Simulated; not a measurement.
# Br_F in YF3 (Pnma), charge −1, part 2 of 2

Wanted: the geometry of Br_F at charge −1 in YF3 (Pnma), and the states that it brings. We take a cell of 64 host atoms with 1 F taken out and 1 Br put in.

Plane-wave PAW DFT, LDA; relaxation and single points of a defect supercell at fixed charge in a uniform background.

So far: The starting structure; Relaxation, LDA.

## 2. Relaxation, LDA (continued)

Level of this step: plane-wave PAW DFT, LDA; relaxation of all atoms of a defect supercell at fixed charge in a uniform background.

Step by step:

```csv
step,energy less that of the first step (eV),largest force component (eV/Å)
1,0.0000,6.8860
2,-2.8361,1.2670
3,-3.8762,0.7352
4,-4.2055,0.3905
5,-4.3162,0.5450
6,-4.3514,0.9139
7,-4.4231,0.1159
8,-4.4185,0.1280
9,-4.4338,0.0268
10,-4.4345,0.0194
```

Relaxation step 8 was tried and not accepted.

The atoms that moved most (Å, from the sites as typed, ahead of the random displacement, the mean shift of all atoms taken out):

```csv
atom,dx,dy,dz,length
F60,-0.205,-0.454,0.561,0.750
Br58,0.579,0.093,0.447,0.737
F50,0.414,0.210,0.352,0.582
Y40,-0.116,0.133,-0.367,0.407
Y37,-0.071,-0.235,0.136,0.281
F42,-0.095,0.133,-0.183,0.246
F24,0.143,-0.120,0.102,0.213
F19,-0.157,-0.139,0.007,0.210
```

The largest force component ends at 0.0194 eV/Å, within the tolerance of 0.02 eV/Å. The energy fell by 4.43 eV, counted from the randomly displaced start.

Neighbours of Br58 at the end:

```csv
atom,distance (Å)
F50,2.597
Y40,2.603
Y37,2.633
F60,2.660
F42,2.723
F56,2.753
Y36,2.763
F54,2.806
Y8,2.819
F28,2.859
```

## 3. Single point

This run also reports how far each state near the gap is spread, and the spin density at the nuclei.

Contents of qm1_M1.point/input.yaml:

```yaml
crystal:
  checkpoint: "../qm1_M1.relax.run"
  host: checkpoint
total_charge: -1
basis:
  ecutwfc: 420
  xc_grid: 2
hamiltonian:
  xc: lda
kpoints:
  mp_grid: { grid: [1, 1, 1], shift: [0.25, 0.25, 0.25] }
magnetization:
  spin_polarized: true
  initial_magnetization: 1
  spin_locking: { lock_magnetization: hard }
scf:
  occupations: { method: fixed }
  max_iter: 60
output:
  forces: true
  eigenvalues: true
  charged_corrections:
    epsilon: [2.84, 2.78, 2.71]
    static_epsilon: [9.26, 9.05, 12.51]
    defect_position: [0.614242, 0.448697, 0.690678]
  eigenstates: { localisation: true }
  populations: true
  efg: {}
  band_densities: [{ bands: [v1, v1] }, { bands: [c1, c1] }]
  write_density: true
  write_potential: true
  volumetric_format: npy
checkpoint:
  write: "../qm1_M1.point.run"
  compress: false
  write_wavefunctions: false
  write_every: 100000
```

Run with:

```bash
> dft run input.yaml --threads 4 --pin off --max-ram 6594MiB --backend cpu --events-out ev --progress --plain --runs-dir out
```

Numbers of over 12 decimals in the logs are rounded to 6 here.

What it wrote:

```text
[...]
crystal.checkpoint: the structure is that of <dir>, a `relax` run, at its step 10: its result, under lda at a charge of -1 e; 64 atoms read, 0 with a starting moment; no density is read with it (checkpoint.read); crystal.structure_sha256 for this input is
Y: output.efg is read without spin–orbit coupling, which moves field gradients at and beside such atoms by some per cent and up to a factor of two; PAW files take it under magnetization.noncollinear and magnetization.spin_orbit
[...]
Crystal: 64 atoms, lattice volume = 725.146 Å³
Basis set: ecut = 420 eV, 14155 PW (Γ), exchange–correlation on 128×128×120 points (8 copies of the dense FFT grid, shifted against one another)
Bands: 321, of which v1, the nominal top of the filled ones, is band 257 counted from 1 (256 counted from 0)
Symmetry: 1 space group operations
[...]
k-points: 1
[...]
Starting moments: Σ|m| = 1 μB on 64 of 64 sites
[...]
SCF iter   1: F=—  HF=-100079.818348 eV  |F-HF|=—  |Δ(HF+E_count)|=         —  Δρ=6.06e-2 (↑6.06e-2 ↓5.78e-2)  dr2=9.91e1  dr2_m=1.68e-1  M=1.000 μB ∫|m|=1.054 μB  β_m=0.30  ethr=3.10e-3  ⟨swp⟩=5.0  Hψ=1990  notcnv=0  defer=116
[...]
SCF iter  11: F=-100049.706355 eV  HF=-100049.706355 eV  |F-HF|=2.24e-8  |Δ(HF+E_count)|=   5.46e-7  Δρ=1.76e-6 (↑1.76e-6 ↓1.74e-6)  dr2=7.69e-8  dr2_m=2.91e-10  M=1.000 μB ∫|m|=1.034 μB  ethr=1.95e-11  ⟨swp⟩=16.5  Hψ=5614  notcnv=0
SCF 1 converged in 11 iterations: F = -100049.706355 eV  dr2 = 7.69e-8
[...]
SCF converged after 11 iterations
[...]
Magnetization: 1.0000 μB (257.0000 up, 256.0000 down)
Absolute magnetization: 1.0371 μB (∫|ρ↑−ρ↓|, with the PAW one-centre terms)
[...]
Per-site moments (μB) at R_I (Å): [(0.00190661, 0.921206), (0.00377194, 0.924518), (0.0023807, 0.915809), [... 61 left out ...]
Free energy (F): -100049.706355 eV
[...]
Internal energy: -100049.706355 eV  (E = F + TS)
E sigma→0 (E₀):  -100049.706355 eV
Fermi energy:    13.596550 (↑ 13.596550, ↓ 7.516954) eV
[...]
--- Forces (eV/Å), atoms counted from 1 ---
  atom   1  Y      0.01414852    -0.01295201    -0.01150226
  atom   2  Y      0.00169490     0.01285950    -0.00179291
  [... 19 atoms left out ...]
  atom  22  F     -0.00170112     0.00393526     0.00019369
  [... 5 atoms left out ...]
  atom  28  F      0.00041500    -0.00319420     0.00154705
  [... 7 atoms left out ...]
  atom  36  Y      0.00618105    -0.00217612     0.00362507
  atom  37  Y      0.00197142     0.00971556     0.00832686
  [... 2 atoms left out ...]
  atom  40  Y      0.00559851    -0.00183818    -0.01832508
  [... 1 atom left out ...]
  atom  42  F     -0.00021800    -0.00091751     0.00016394
  [... 4 atoms left out ...]
  atom  47  F     -0.00441642     0.00360947    -0.00187588
  [... 3 atoms left out ...]
  atom  51  F     -0.00092806    -0.00103512     0.00704532
  [... 2 atoms left out ...]
  atom  54  F     -0.00355798     0.00534611    -0.00747047
  [... 3 atoms left out ...]
  atom  58  Br     0.00394404     0.00211756     0.01114124
  [... 6 atoms left out ...]
  max |Σ_I F_I| component: 3.34e-5 eV/Å
--- PAW observables at the nuclei: V_zz in 10²¹ V/m², potentials from the cell's mean, atoms counted from 1 ---
  [... 42 lines on atoms farther from the defect left out ...]
  atom  22  F  V_zz =    -4.712125   η = 0.5281   by run symmetry: allowed
            electrostatic potential = -740.829444 V   contact ρ = 3084.307142 e/Å³   contact ρ_s (e/Å³): all electrons +0.086172, valence +0.108826
  [... 10 lines on atoms farther from the defect left out ...]
  atom  28  F  V_zz =    -4.389588   η = 0.3960   by run symmetry: allowed
[...]
atom  36  Y  V_zz =    +5.203890   η = 0.3653   by run symmetry: allowed
[...]
atom  37  Y  V_zz =    +7.057534   η = 0.3827   by run symmetry: allowed
[...]
atom  40  Y  V_zz =    -8.077849   η = 0.8499   by run symmetry: allowed
[...]
atom  42  F  V_zz =    -5.044055   η = 0.3988   by run symmetry: allowed
[...]
atom  47  F  V_zz =    -5.144194   η = 0.6402   by run symmetry: allowed
[...]
atom  51  F  V_zz =    -4.544856   η = 0.7384   by run symmetry: allowed
[...]
atom  54  F  V_zz =    -4.843929   η = 0.6047   by run symmetry: allowed
[...]
atom  58  Br V_zz =    -5.166880   η = 0.8674   by run symmetry: allowed
[...]
F Makov-Payne    = n/a  (the rows are of the electrons' constant alone; dft place-levels tells what screens the charge)
[...]
--- Band table (eV) ---
[...]
--- Löwdin populations: 64 sites ---
  site symbol       q [e]    m [muB]
     0      Y      9.7004     0.0064
     1      Y      9.7146     0.0087
  [... 19 atoms left out ...]
    21      F      7.4097     0.0069
  [... 5 atoms left out ...]
    27      F      7.4076     0.0000
  [... 7 atoms left out ...]
    35      Y      9.8323     0.0890
    36      Y      9.9023     0.0780
  [... 2 atoms left out ...]
    39      Y     10.0546     0.3952
  [... 1 atom left out ...]
    41      F      7.4153     0.0007
  [... 4 atoms left out ...]
    46      F      7.4255     0.0016
  [... 3 atoms left out ...]
    50      F      7.4506     0.0003
  [... 2 atoms left out ...]
    53      F      7.4410     0.0029
  [... 3 atoms left out ...]
    57     Br      6.8230    -0.0040
  [... 6 atoms left out ...]
  spilling = 0.002883 (of n_electrons = 513.000000)
--- Band densities, each state counted as filled ---
  window                                       electrons  max residual (eV)  cut levels
  bands: [v1, v1]                    1.000000 + 1.000000             1.8e-4           0
  bands: [c1, c1]                    1.000000 + 1.000000             4.7e-4           0
```

Elapsed: 54 s, on 4 threads of Arm Neoverse V1, shared host; peak memory 2.4 GiB; 3.5 min of CPU time.

States next to the filling edge at the first k-point, on the run's own zero (eigenstates.tsv). The participation number counts the atoms that a state is spread over, of 64; bands count from 0.

```csv
spin,band,energy (eV),occupation,participation,largest share on,share
down,250,6.017,1.00,21.1,F51,0.10
down,251,6.140,1.00,9.4,F29,0.18
down,252,6.170,1.00,6.5,F50,0.31
down,253,7.160,1.00,3.2,Br58,0.53
down,254,7.415,1.00,3.2,Br58,0.53
down,255,7.517,1.00,2.9,Br58,0.57
down,256,13.842,0.00,15.2,Y40,0.15
down,257,14.193,0.00,21.9,Y37,0.13
down,258,14.262,0.00,25.3,Y36,0.12
down,259,14.310,0.00,29.6,Y1,0.08
down,260,14.367,0.00,18.1,Y5,0.17
up,251,6.134,1.00,9.9,F29,0.16
up,252,6.160,1.00,7.2,F50,0.29
up,253,7.100,1.00,3.3,Br58,0.52
up,254,7.377,1.00,3.2,Br58,0.51
up,255,7.484,1.00,2.9,Br58,0.57
up,256,13.597,1.00,10.1,Y40,0.26
up,257,14.086,0.00,18.1,Y40,0.15
up,258,14.210,0.00,22.3,Y37,0.13
up,259,14.233,0.00,21.9,Y34,0.13
up,260,14.343,0.00,17.5,Y5,0.15
up,261,14.375,0.00,25.0,Y1,0.11
```

Under LDA at one point at (¼, ¼, ¼), the highest filled state is spin up, spread over 10 of 64 atoms, and the lowest empty one, 0.25 eV above it, is spin down, spread over 15 of 64 atoms.

Valence electrons by atom (Löwdin), nearest atoms first, with the excess over far atoms of the same element, which can also hold differences between inequivalent host sites (the log counts sites from 0):

```csv
atom,distance from the centre (Å),electrons,excess
Br58,0.73,6.823,-
Y36,2.31,9.832,0.107
F47,2.46,7.426,0.014
Y40,2.51,10.055,0.329
Y37,2.53,9.902,0.177
F28,2.59,7.408,-0.004
F22,2.61,7.410,-0.002
F51,2.65,7.451,0.039
```

The largest moments in the atoms' spheres: Y40 0.13, Y8 0.05, Y36 0.03, Y34 0.03, Y37 0.03, Br58 0.02 μB.

Contact couplings A = (2/3) μ0 ge μB gN μN ρs / (2S h), for each element's most abundant magnetic isotope:

```csv
atom,isotope,distance from the centre (Å),contact spin density (e/Å³),A (MHz)
F60,19F,3.11,0.472,294.1
F10,19F,4.92,0.288,179.4
F54,19F,2.92,0.194,121.2
F26,19F,4.17,0.138,86.0
F22,19F,2.61,0.0862,53.7
Br58,79Br,0.73,-0.295,-49.1
F56,19F,3.01,0.0780,48.6
F50,19F,3.26,0.0756,47.1
F46,19F,3.30,0.0547,34.1
F30,19F,5.11,0.0377,23.5
```

Spin density in the ab plane at fractional z = 0.692, through the centre, with atoms of Y and F and Br within 0.45 Å of it.

Ten even steps from '0' (-0.26 × 1e-2 e/Å³) to '9' (2.98 × 1e-2 e/Å³), each cell a mean:
```
00000000000000000000000000
00000000000000000000000000
00000000000001100000000000
00000000000011110000000000
00000000000011210000000010
00000000000001211111000000
00000000000112222211000000
00000000000112221110021000
00000000000001594110031000
00000000000012696310000100
00000000000012465310112211
10000000000001233211244321
10000000000000011102588531
00000000000111100003799631
00000001111123210002677521
00000001121134310001233321
00110000121022210000111111
01110000011101110000001111
00100000000100000000000001
10010000000000011000000000
11011011000000001000000001
11000000000000010000000000
00000000000000000000000000
00000000000000000000000000
```
Columns run along a (9.2 Å), rows up along b (9.2 Å). Atoms in or near the plane, at fractional coordinates: Y at (0.05, 0.19), Y at (0.56, 0.70), F at (0.29, 0.13), F at (0.80, 0.65), F at (0.12, 0.64), F at (0.60, 0.12), F at (0.11, 0.95), Br at (0.67, 0.41).

Electrostatic potential energy in the ab plane at fractional z = 0.692, through the centre, with atoms of Y and F and Br within 0.45 Å of it. With pseudopotentials it is smooth inside the atoms' cores, unlike the true potential.

Ten even steps from '_' (-41 eV) to '@' (15 eV), each cell a mean:
```
@@++....--@@@@@@%%@@@@@@@@@@@@@@@@@@@@@@@@@@@@@@@@@@
%%**....--%%@@%%%%%%@@@@@@@@@@@@@@@@@@@@@@@@%%%%%%%%
%%%%**++##@@@@@@@@@@@@@@@@@@@@@@@@@@@@@@@@@@%%******
**%%@@@@@@@@@@@@@@@@@@@@@@%%%%%%@@@@@@@@@@%%##==----
**%%@@@@@@@@@@@@@@@@@@@@%%##****%%%%@@@@@@%%##==::--
##%%@@@@@@@@@@@@@@@@@@%%**--....==##@@@@@@%%##**==++
%%%%%%##@@@@@@@@@@@@@@%%==______..**%%%%****##%%####
@@##--::++@@@@@@@@@@@@%%==______..++%%**::..==%%@@@@
@@**..__::%%@@@@@@@@@@%%**--....--##%%**::..==@@@@@@
@@%%==--++@@@@@@@@@@@@@@%%##++++##%%@@%%**++##@@@@@@
@@@@@@%%@@@@@@@@@@@@@@@@@@%%%%%%%%%%@@@@@@@@@@@@@@@@
@@@@@@@@@@@@@@@@@@@@@@@@@@@@@@%%%%##%%@@@@@@@@@@@@@@
@@@@@@@@@@@@@@@@@@@@@@@@@@@@@@##==::--##@@@@@@@@@@@@
@@@@@@@@@@@@@@@@@@@@@@@@@@@@%%**______==%%@@@@@@@@@@
@@@@@@@@@@@@@@@@@@%%%%%%%%@@%%**..____==%%@@@@@@@@@@
@@@@@@@@@@@@@@@@%%##****##%%%%%%++--==##@@@@@@@@@@@@
##**##%%@@@@@@@@%%##++++**%%@@@@%%%%%%@@@@@@@@@@@@%%
::..::++%%@@@@@@%%##****##%%@@@@@@@@@@@@@@@@@@@@%%**
______::**%%@@%%%%%%%%##%%%%@@@@@@@@@@@@@@@@@@@@##--
______..**%%++::--##@@%%@@@@##==++%%@@@@@@@@@@@@##--
..____--##%%--__..==@@@@@@@@==....++@@@@@@@@@@@@%%++
**++++##%%@@**::::**@@@@@@@@**::::**@@@@@@@@@@@@@@%%
%%%%%%%%@@@@@@%%%%@@@@@@@@@@@@####@@@@@@@@@@@@@@@@@@
@@%%++++%%@@@@@@@@@@@@@@@@@@@@@@@@@@@@@@@@@@@@@@@@@@
```
Columns run along a (9.2 Å; values clipped at the 3rd and 97th percentile), rows up along b (9.2 Å). Atoms in or near the plane, at fractional coordinates: Y at (0.05, 0.19), Y at (0.56, 0.70), F at (0.29, 0.13), F at (0.80, 0.65), F at (0.12, 0.64), F at (0.60, 0.12), F at (0.11, 0.95), Br at (0.67, 0.41).

Valence density in the ab plane at fractional z = 0.692, through the centre, with atoms of Y and F and Br within 0.45 Å of it. It is the smooth field of the valence electrons, not physical close to the nuclei.

Values in units of 1e0 e/Å³, 13 rows by 16 columns, each cell a mean:
```
0.7 7.1 6.5 0.6 0.1 0.2 0.2 0.1 0.1 0.1 0.1 0.1 0.1 0.1 0.1 0.1
0.4 1.5 1.5 0.2 0.1 0.4 0.5 0.2 0.1 0.1 0.2 0.2 0.1 0.2 0.6 0.7
0.4 0.1 0.1 0.0 0.1 0.2 0.3 0.3 0.7 0.7 0.3 0.2 0.1 0.2 1.0 1.4
0.3 1.2 1.0 0.2 0.0 0.1 0.2 0.7 2.9 3.2 1.1 0.4 1.7 1.7 0.4 0.3
0.5 6.4 6.6 0.6 0.1 0.1 0.1 0.4 2.0 2.5 0.9 0.6 5.3 5.9 0.6 0.1
0.2 1.3 1.5 0.3 0.1 0.1 0.2 0.1 0.2 0.4 0.3 0.2 0.6 0.8 0.2 0.0
0.0 0.1 0.1 0.1 0.1 0.1 0.2 0.1 0.1 0.5 0.8 0.7 0.3 0.1 0.0 0.0
0.1 0.1 0.2 0.2 0.1 0.1 0.2 0.1 0.2 0.8 1.1 1.1 0.6 0.1 0.1 0.1
0.2 0.2 0.2 0.3 0.1 0.2 0.6 0.4 0.2 0.4 0.8 0.8 0.3 0.1 0.1 0.1
1.9 1.8 0.5 0.1 0.2 0.3 0.5 0.4 0.2 0.2 0.2 0.1 0.1 0.1 0.1 0.5
3.3 3.4 1.2 0.7 4.2 2.8 0.3 0.1 0.5 2.8 1.7 0.2 0.1 0.1 0.1 0.9
1.1 1.4 0.4 0.8 6.1 4.5 0.4 0.1 0.8 6.2 4.2 0.3 0.1 0.1 0.2 0.3
0.3 1.2 1.0 0.2 0.4 0.4 0.1 0.0 0.1 0.5 0.5 0.1 0.1 0.2 0.3 0.1
```
Columns run along a (9.2 Å), rows up along b (9.2 Å). Atoms in or near the plane, at fractional coordinates: Y at (0.05, 0.19), Y at (0.56, 0.70), F at (0.29, 0.13), F at (0.80, 0.65), F at (0.12, 0.64), F at (0.60, 0.12), F at (0.11, 0.95), Br at (0.67, 0.41).

From the caveats of place-levels on the LDA run of this state at one point at (¼, ¼, ¼), each cut to its opening words:

- charge −1 (1 μB): how wide its charge is, is not read beside other atoms or cores, and a band state would take no correction

## 4. Results

```json
{
 "charge": "−1",
 "total moment": "1.00 μB, locked in the input",
 "energy gained in the first finished relaxation of this state as set up": "4.43 eV, from the randomly displaced start",
 "largest displacement from the ideal sites": "0.75 Å",
 "neighbours of Br58": "F 2.60, Y 2.60, Y 2.63, F 2.66, F 2.72, F 2.75, Y 2.76, F 2.81 Å",
 "correction by place-levels, image charge and alignment (LDA)": "-0.09 eV",
 "move of Br58 off its site": "0.74 Å",
 "highest filled state at the first k-point": "spin up, spread over 10 of 64 atoms",
 "lowest empty state at the first k-point": "0.25 eV above it, spin down, spread over 15 of 64 atoms",
 "largest contact hyperfine coupling": "294 MHz (19F, F60)"
}
```

At charge −1 the cell relaxes by 4.43 eV from its start (a figure that depends in part on that start) in its first finished relaxation; after the last one (LDA) atoms stand up to 0.75 Å from the ideal sites; at the first k-point the highest filled state is spread over 10 of 64 atoms and the lowest empty one lies 0.25 eV above it. place-levels (LDA) holds charge −1 at 1 μB, and puts (0/−1) at 7.81 eV above the valence top, with a gap of 8.08 eV. The energy fell by 4.435 eV from the randomly displaced start; against the sites as typed, F60 ends farthest off, by 0.75 Å, once the mean shift is taken out. Br58 ends 0.73 Å from where it was put, so the defect's name tells the start alone. Keep in mind: one k-point off the zone centre stands for the whole zone; the images are only 8.5 Å apart; LDA makes the gap too small and tends to spread out bound carriers.

[Logs are printed without paths, hosts, clocks, repeated set-up lines and the standing remarks that a program may print on its own settings, such as how far it seeks lower states.]

[Hosts, paths, dates, database ids (printed as entryN), source tags and the programs' standing remarks are cut or masked in the printed files.]

[A defect's name tells the site on which it was built; relaxed atoms can leave that site.]

[For some hosts the program warned that the k-mesh of the response run may be too coarse for force constants and the static dielectric constant; such warnings are not shown here.]
